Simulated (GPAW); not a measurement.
Planning a run of GPAW 26.7.0 on MoS2 (P-6m2). The input:

```python
import json
import numpy as np
from gpaw.mpi import world
from gpaw.response.g0w0 import G0W0

gw = G0W0('full.gpw',
    filename='gw',
    kpts=[0, 4],
    bands=(11, 15),
    ecut=75,
    nbands=224,
    integrate_gamma='WS',
    ppa=True,
    xc='rALDA',
    fxc_mode='GWG')
gw.calculate()
res = {mode: {k: v for k, v in r.items() if k != 'sigma_eskwn'}
       for mode, r in gw.all_results.items()}

if world.rank == 0:
    with open('result.json', 'w') as f:
        json.dump(res, f, default=lambda x: x.tolist())
```

```sh
mpirun -n 4 gpaw python run.py
```

The stored states that it reads are on a 6×6×1 mesh. The structure is hexagonal, space group P-6m2 (No. 187). The conventional cell has a = 3.184 Å, b = 3.184 Å, c = 17.335 Å, α = 90.00°, β = 90.00°, γ = 120.00°. Nearest to Mo lie 6 S at 2.41 Å. Nearest to S lie 3 Mo at 2.41 Å. Farther neighbours and most contacts between anions are not listed.

**Question.** Estimate wall time and host memory on 4 MPI ranks of Arm Neoverse V2, shared host.

It took 2.7 min; on shared hardware allow 81 s to 5.4 min. Peak host memory was 4.0 GiB.

The screening grows as filled bands × empty bands × pairs of k points, times the square of the screening basis for the matrix.

[Paths, hosts, dates, memory and timing lines, banners, echoed tables and standing remarks are left out of the program output.]

[Logs are printed without paths, hosts, clocks, repeated set-up lines and the standing remarks that a program may print on its own settings, such as how far it seeks lower states.]

[Runs of the session that timed out or met a known fault of the program may be left out.]

[Hosts, paths, dates, database ids (printed as entryN), source tags and the programs' standing remarks are cut or masked in the printed files.]
